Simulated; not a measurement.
# AlGaN2: complex band structure, part 2 of 2

How good a tunnel barrier is AlGaN2, and along which direction does it leak most?

PBE DFT, plane waves, PAW files (the session's first sound run).

So far, gap on the k-mesh (eV): step 2 (band edges) 2.84; step 3 (complex bands, plane (001)) 2.84.

## 6. Band edges at another level, cutoff 500 eV

This step: r2SCAN DFT, plane waves, PAW files.

The edges again with r2SCAN, at the same atoms. Against that run the cutoff is 500 eV against 420.

input.yaml reads:

```yaml
crystal:
  lattice:
    - [3.1408770487, 0.0, 0.0]
    - [0.0, 3.1408770487, 0.0]
    - [0.0, 0.0, 4.42383794]
  atoms:
    - { symbol: Al, position: [0.5, 0.5, 0.5] }
    - { symbol: Ga, position: [0.0, 0.0, 0.0] }
    - { symbol: "N", position: [0.5, 0.0, 0.73826481] }
    - { symbol: "N", position: [0.0, 0.5, 0.26173519] }
kpoints:
  mp_grid: { grid: [7, 7, 5] }
  band_path: { path: [VBM, CBM], npoints: 30 }
scf:
  occupations: { method: fixed }
hamiltonian:
  xc: r2scan
output:
  eigenvalues: true
```

Run with:

```
$ dft run input.yaml --threads 2 --pin off --max-ram 4096MiB --backend cpu --events-out ev --progress --plain --runs-dir out
```

Numbers of over 12 decimals in the logs are rounded to 6 here.

The program printed:

```text
[...]
Crystal: 4 atoms, lattice volume = 43.642 Å³
Basis set: ecut = 500 eV, 1093 PW (Γ), exchange–correlation on 96×96×144 points (64 copies of the dense FFT grid, shifted against one another)
Bands: 17, of which v1, the nominal top of the filled ones, is band 13 counted from 1 (12 counted from 0)
Symmetry: 8 space group operations
[...]
k-points: 30 of 245 (time reversal used)
[...]
SCF iter   1: F=—  HF=-5104.706279 eV  |F-HF|=—  |Δ(HF+E_count)|=         —  Δρ=9.78e-3  dr2=2.45e-2  dr2_τ=2.48e-1  ethr=1.77e-3  ⟨swp⟩=4.8  Hψ=2251  notcnv=0  defer=55
[...]
SCF iter   8: F=-5104.807210 eV  HF=-5104.807210 eV  |F-HF|=3.61e-8  |Δ(HF+E_count)|=   1.02e-7  Δρ=1.17e-5  dr2=6.32e-8  dr2_τ=1.23e-9  ethr=3.85e-10  ⟨swp⟩=2.7  Hψ=1972  notcnv=0
SCF 1 converged in 8 iterations: F = -5104.807210 eV  dr2 = 6.32e-8
[...]
NSCF: frozen V_eff on 40 k-points
[...]
SCF converged after 8 iterations
Free energy (F): -5104.807210 eV
[...]
Internal energy: -5104.807210 eV  (E = F + TS)
E sigma→0 (E₀):  -5104.807210 eV
Fermi energy:    8.145714 eV
[...]
--- Band table (eV; the first three rows and the last of 30) ---
  k-point 0: bands = [... 9 lower, 5.7540, 7.9221, 8.1457, 8.1457, 11.4970, 12.2462, 16.5220, 20.2291]
  k-point 1: bands = [... 9 lower, 5.9312, 7.1485, 7.8892, 7.8892, 12.2604, 12.8541, 16.7313, 19.5393]
  k-point 2: bands = [... 9 lower, 6.3784, 6.3784, 7.3185, 7.3185, 13.6205, 13.9458, 16.9620, 18.3253]
  k-point 29: bands = [... 9 lower, 4.0781, 4.6971, 5.4734, 5.7798, 14.5897, 14.7342, 17.3133, 19.1608]
```

Run time: 25 s. Hardware: 2 threads of Arm Neoverse N1, shared host; peak memory 0.38 GiB; 33 s of CPU time.

Numbers from this step:

| Quantity | Value |
| --- | --- |
| free energy | -5104.8072 eV |
| Fermi energy | 8.146 eV |
| gap on the k-mesh | 3.351 eV |
| gap on path | 3.351 eV, by band count; negative where bands overlap |
| direct gap on path | 3.351 eV |

Levels at VBM (eV): -5.60, -2.39, -2.39, -0.22, 0.00, 0.00, 3.35, 4.10.

The searched edges give 3.35 eV, as on the mesh.

For the gap on the k-mesh, step 2 gave 2.84 eV; this run, with r2SCAN and cutoff 500 eV, gives 3.35 eV. In the generalised Kohn-Sham scheme the meta-GGA's τ-dependent potential widens gaps.

## 7. Complex bands at another level, cutoff 500 eV

This step: r2SCAN DFT, plane waves, PAW files; complex bands by layer matching along the plane's normal.

The complex bands at that level, over its own gap, at (0, 0) and (0.5, 0).

Changes to input.yaml since step 6:

```diff
@@ -12,3 +12,2 @@
   mp_grid: { grid: [7, 7, 5] }
-  band_path: { path: [VBM, CBM], npoints: 30 }
 scf:
@@ -19 +18,6 @@
   eigenvalues: true
+  transmission:
+    leads: [[0, 0]]
+    kpoints: [[0.0, 0.0], [0.5, 0.0]]
+    e_range: [-1.0, 4.35]
+    de: 0.09
```

The program printed:

```text
[...]
Crystal: 4 atoms, lattice volume = 43.642 Å³
Basis set: ecut = 500 eV, 1093 PW (Γ), exchange–correlation on 96×96×144 points (64 copies of the dense FFT grid, shifted against one another)
Bands: 17, of which v1, the nominal top of the filled ones, is band 13 counted from 1 (12 counted from 0)
Symmetry: 8 space group operations
[...]
k-points: 30 of 245 (time reversal used)
[...]
SCF iter   1: F=—  HF=-5104.706279 eV  |F-HF|=—  |Δ(HF+E_count)|=         —  Δρ=9.78e-3  dr2=2.45e-2  dr2_τ=2.48e-1  ethr=1.77e-3  ⟨swp⟩=4.8  Hψ=2251  notcnv=0  defer=55
[...]
SCF iter   8: F=-5104.807210 eV  HF=-5104.807210 eV  |F-HF|=3.61e-8  |Δ(HF+E_count)|=   1.02e-7  Δρ=1.17e-5  dr2=6.32e-8  dr2_τ=1.23e-9  ethr=3.85e-10  ⟨swp⟩=2.7  Hψ=1972  notcnv=0
SCF 1 converged in 8 iterations: F = -5104.807210 eV  dr2 = 6.32e-8
[...]
transmission: 6 of 12 steps passed
transmission: 12 of 12 steps passed
SCF converged after 8 iterations
Free energy (F): -5104.807210 eV
[...]
Internal energy: -5104.807210 eV  (E = F + TS)
E sigma→0 (E₀):  -5104.807210 eV
Fermi energy:    8.145714 eV
[...]
--- Band table (eV; the first three rows and the last of 30) ---
  k-point 0: bands = [... 9 lower, 5.7540, 7.9221, 8.1457, 8.1457, 11.4970, 12.2462, 16.5220, 20.2291]
  k-point 1: bands = [... 9 lower, 5.9312, 7.1485, 7.8892, 7.8892, 12.2604, 12.8541, 16.7313, 19.5393]
  k-point 2: bands = [... 9 lower, 6.3784, 6.3784, 7.3185, 7.3185, 13.6205, 13.9458, 16.9620, 18.3253]
  k-point 29: bands = [... 9 lower, 4.0781, 4.6971, 5.4734, 5.7798, 14.5897, 14.7342, 17.3133, 19.1608]
--- Transmission ---
  basis      : 101 plane waves across, 6 finite elements along
  points     : 2, as listed
[...]
crystal 0  : N2Ga1Al1, at the sites [0, 0], period 4.4238 Å: whole cells are its period
[...]
channels       : 0.000000e0 a spin
[...]
slowest decay  : 0.2627 /Å at (0.0000, 0.0000)
```

Wall time 20 s (2 threads); peak memory 0.41 GiB.

This step gave:

```
level to which the leads are filled                       : 1.676 eV from the Fermi level
decay constant at the filling level, zone centre          : 0.2627 Å⁻¹
decay constant at the filling level, slowest listed point : 0.2627 Å⁻¹
```

K parallel (0, 0); values up to 1.5 1/Å, a degenerate pair printed once or twice; energies at which all values exceed this have no row. Im kz of the slowest decaying states against energy, zero at the highest filled level on the SCF mesh:

```tsv
energy (eV)	decay 1 (Å⁻¹)	decay 2 (Å⁻¹)	decay 3 (Å⁻¹)	decay 4 (Å⁻¹)
-1.0000	0.0218	0.810	-	-
-0.7300	0.786	-	-	-
-0.4600	0.762	-	-	-
-0.2800	0.746	-	-	-
-0.0100	0.127	0.721	-	-
0.2600	0.183	0.268	0.696	-
0.5300	0.217	0.372	0.670	-
0.7100	0.233	0.422	0.652	-
0.9800	0.250	0.483	0.625	1.49
1.2500	0.260	0.532	0.597	1.46
1.5200	0.263	0.568	0.572	1.43
1.7900	0.261	0.536	0.606	1.40
1.9700	0.257	0.515	0.625	1.38
2.2400	0.245	0.480	0.652	1.35
2.5100	0.225	0.443	0.674	1.32
2.7800	0.196	0.403	0.694	1.29
2.9600	0.168	0.374	0.706	1.27
3.2300	0.0980	0.326	0.721	1.24
3.5000	0.271	0.734	1.21	-
3.7700	0.201	0.746	1.17	-
4.0400	0.0863	0.756	1.14	-
4.2200	0.761	1.12	-	-
```

K parallel (0.5, 0); values up to 1.5 1/Å, a degenerate pair printed once or twice; energies at which all values exceed this have no row. Table of Im kz of the slowest decaying states by energy, zero at the highest filled level on the SCF mesh:

```tsv
energy (eV)	decay 1 (Å⁻¹)	decay 2 (Å⁻¹)	decay 3 (Å⁻¹)	decay 4 (Å⁻¹)
-1.00	0.455	0.599	1.38	-
-0.82	0.105	0.449	0.827	1.36
-0.55	0.0793	0.212	0.987	1.33
-0.37	0.153	0.258	0.452	1.04
-0.19	0.198	0.294	0.573	1.08
-0.01	0.233	0.325	0.645	1.11
0.08	0.247	0.339	0.672	1.12
0.26	0.273	0.364	0.715	1.14
0.53	0.304	0.396	0.762	1.16
0.71	0.321	0.415	0.785	1.18
0.89	0.336	0.432	0.804	1.18
1.16	0.355	0.454	0.826	1.17
1.34	0.366	0.467	0.838	1.15
1.52	0.375	0.479	0.847	1.13
1.79	0.386	0.494	0.858	1.10
1.97	0.391	0.503	0.863	1.08
2.15	0.395	0.510	0.868	1.06
2.42	0.399	0.520	0.872	1.04
2.60	0.401	0.525	0.873	1.02
2.78	0.401	0.529	0.874	0.997
3.05	0.398	0.533	0.873	0.967
3.23	0.395	0.535	0.872	0.947
3.50	0.388	0.535	0.869	0.916
3.68	0.382	0.534	0.866	0.896
3.86	0.374	0.532	0.862	0.875
4.13	0.359	0.527	0.843	0.856
4.31	0.346	0.522	0.822	0.851
```

At the listed wavevectors the last open channel is at -0.01 eV and the next at +3.41 eV on the grid. At +1.70 eV, the grid energy nearest the filling level (the middle of the gap on the SCF mesh), the slowest state at the listed wavevectors decays with κ = 0.263 Å⁻¹, its amplitude falling by e over 3.8 Å; the first such run, plane (001), gave 0.242 Å⁻¹.

## 8. A check of the settings

This step: PBE DFT, plane waves, PAW files; complex bands by layer matching along the plane's normal; changed: output.transmission.de = 1.0, output.transmission.e_range = [-2, 2], scf.max_iter = 60.

This run repeats an earlier one, its twin (the complex run, plane (001)), with three settings changed (output.transmission.e_range, output.transmission.de, scf.max_iter; files written aside). The setting was drawn as a possible misstep, on purpose. Where the input is shown as a difference, that is against the step before, not the twin.

Changes to input.yaml since step 7:

```diff
@@ -14,4 +14,5 @@
   occupations: { method: fixed }
+  max_iter: 60
 hamiltonian:
-  xc: r2scan
+  xc: pbe
 output:
@@ -21,3 +22,3 @@
     kpoints: [[0.0, 0.0], [0.5, 0.0]]
-    e_range: [-1.0, 4.35]
-    de: 0.09
+    e_range: [-2, 2]
+    de: 1.0
```

The program printed:

```text
[...]
Crystal: 4 atoms, lattice volume = 43.642 Å³
Basis set: ecut = 420 eV, 855 PW (Γ)
Bands: 17, of which v1, the nominal top of the filled ones, is band 13 counted from 1 (12 counted from 0)
Symmetry: 8 space group operations
[...]
k-points: 30 of 245 (time reversal used)
[...]
SCF iter   1: F=—  HF=-5092.091591 eV  |F-HF|=—  |Δ(HF+E_count)|=         —  Δρ=1.04e-3  dr2=3.78e-4  ethr=1.77e-3  ⟨swp⟩=4.6  Hψ=2173  notcnv=0  defer=44
[...]
SCF iter   6: F=-5092.092113 eV  HF=-5092.092113 eV  |F-HF|=1.23e-9  |Δ(HF+E_count)|=   2.04e-7  Δρ=8.99e-6  dr2=2.19e-8  ethr=3.85e-10  ⟨swp⟩=4.4  Hψ=1884  notcnv=0
SCF 1 converged in 6 iterations: F = -5092.092113 eV  dr2 = 2.19e-8
[...]
transmission: 6 of 12 steps passed
transmission: 12 of 12 steps passed
SCF converged after 6 iterations
Free energy (F): -5092.092113 eV
[...]
Internal energy: -5092.092113 eV  (E = F + TS)
E sigma→0 (E₀):  -5092.092113 eV
Fermi energy:    8.415742 eV
[...]
--- Band table (eV; the first three rows and the last of 30) ---
  k-point 0: bands = [... 9 lower, 6.0956, 8.1804, 8.4157, 8.4157, 11.2511, 12.0137, 16.0606, 19.6980]
  k-point 1: bands = [... 9 lower, 6.2686, 7.4048, 8.1637, 8.1637, 12.0079, 12.5993, 16.2623, 18.9952]
  k-point 2: bands = [... 9 lower, 6.7095, 6.7095, 7.6006, 7.6006, 13.3286, 13.6326, 16.4922, 17.7921]
  k-point 29: bands = [... 9 lower, 4.4178, 5.0344, 5.7802, 6.0954, 14.2785, 14.4198, 16.8358, 18.6440]
--- Transmission ---
  basis      : 89 plane waves across, 6 finite elements along
  points     : 2, as listed
[...]
crystal 0  : N2Ga1Al1, at the sites [0, 0], period 4.4238 Å: whole cells are its period
[...]
channels       : 0.000000e0 a spin
[...]
slowest decay  : 0.2378 /Å at (0.0000, 0.0000)
```

Wall time 5.5 s (2 threads); peak memory 0.29 GiB; 6.5 s of CPU time.

Residual by cycle:

cycle, log10 residual and a bar from the least value:
```
        1       -3.4 ##############################
        2       -4.3 ########################
        3       -5.2 #################
        4       -6.2 ##########
        5       -7.0 #####
        6       -7.7
```

The run finished. A setting was moved off its sound value on purpose, so it serves as a test and not as the result.

The fault put into the input: an energy step too wide for a conductance (output.transmission.de = 1.0 and output.transmission.e_range = [-2, 2]).

## 9. Summary of results

| Item | Value |
| --- | --- |
| band gap | 2.84 eV |
| least decay constant at mid-gap, normal to (001) | 0.242 Å⁻¹ |
| least decay constant at mid-gap, normal to (100) | 0.195 Å⁻¹ |
| least decay constant on a mesh, normal to (001) | 0.242 Å⁻¹ |
| least decay constant, r2SCAN | 0.263 Å⁻¹ |

With PBE, the slowest decay at the wavevectors tried is κ = 0.195 Å⁻¹, normal to (100). Through such a film the transmission near mid-gap falls as exp(−2κd), a factor of ten every 5.9 Å. The decay depends on direction: 1.2 times faster normal to (001). A free electron under a barrier of half the gap would need a mass of 0.10 mₑ to decay at this rate. With r2SCAN the gap goes from 2.84 to 3.35 eV and the decay constant, over the first 2 listed wavevectors, from 0.242 to 0.263 Å⁻¹. A semilocal functional narrows gaps, so real decay constants are likely larger.

[Logs are printed without paths, hosts, clocks, repeated set-up lines and the standing remarks that a program may print on its own settings, such as how far it seeks lower states.]

[Hosts, paths, dates, database ids (printed as entryN), source tags and the programs' standing remarks are cut or masked in the printed files.]
